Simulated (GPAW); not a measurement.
K2S (Fm-3m): refractive index against wavelength

The refractive index of K2S (Fm-3m) below the direct gap (2.60 eV on the mesh) is read from one computed spectrum, n = √(Re ε).

Cell: a, b, c = 5.226, 5.226, 5.226 Å (primitive vectors), 3 atoms.

Method: GPAW 26.7.0, PBE, RPA, k-mesh 7×7×7, local fields up to 50 eV, Lorentzian half width 0.15 eV.

Launch of the response step: `OMP_NUM_THREADS=1 python df.py`. The run took 3.1 min, its band step included, on 1 thread of Arm Neoverse V1 (shared host).

| wavelength (nm) | photon energy E (eV) | n |
| --- | --- | --- |
| 3000 | 0.413 | 1.6859 |
| 2000 | 0.620 | 1.6897 |
| 1550 | 0.800 | 1.6945 |
| 1310 | 0.946 | 1.6994 |
| 1064 | 1.165 | 1.7086 |
| 850 | 1.459 | ? |
| 700 | 1.771 | 1.7505 |

In the single-oscillator model n² − 1 = E₀E_d/(E₀² − E²), so 1/(n² − 1) = E₀/E_d − E²/(E₀E_d) is linear in E².

Working, on the rows shown:

| x = E² (eV²) | y = 1/(n² − 1) |
| --- | --- |
| 0.170801 | 0.542812 |
| 0.384302 | 0.539059 |
| 0.639837 | 0.534379 |
| 0.895757 | 0.529672 |
| 1.35784 | 0.52102 |
| 3.13716 | 0.484437 |

Means: x̄ = 1.0976, ȳ = 0.52523. Σ(x − x̄)(y − ȳ) = -0.1155, Σ(x − x̄)² = 5.846. Slope = -0.1155 / 5.846 = -0.01977; intercept = ȳ − slope · x̄ = 0.54692. Turned back into n, the line misses the rows shown by at most 0.001.

Problem. Predict the last column of the withheld row from the fit.

Solution. At x = 2.1276 the line gives y = 0.50487, that is 1.7265. The run gave 1.7254, so the interpolation is off by 0.0011, 1.7 % of the range in the table.

Refitted with all rows, the slope is -0.01964 and the intercept 0.54691. These give E₀ = √(intercept/−slope) = 5.28 eV and E_d = E₀/intercept = 9.6 eV; E₀ is 2.0 times the direct gap. The electronic limit at long wavelengths, without lattice vibrations, is n = √(1 + 1/intercept) = 1.682. Excitons are left out; PBE gaps are as a rule too small. The values come from a sum over the points of one k-mesh and carry its error, which grows as the direct gap shrinks.
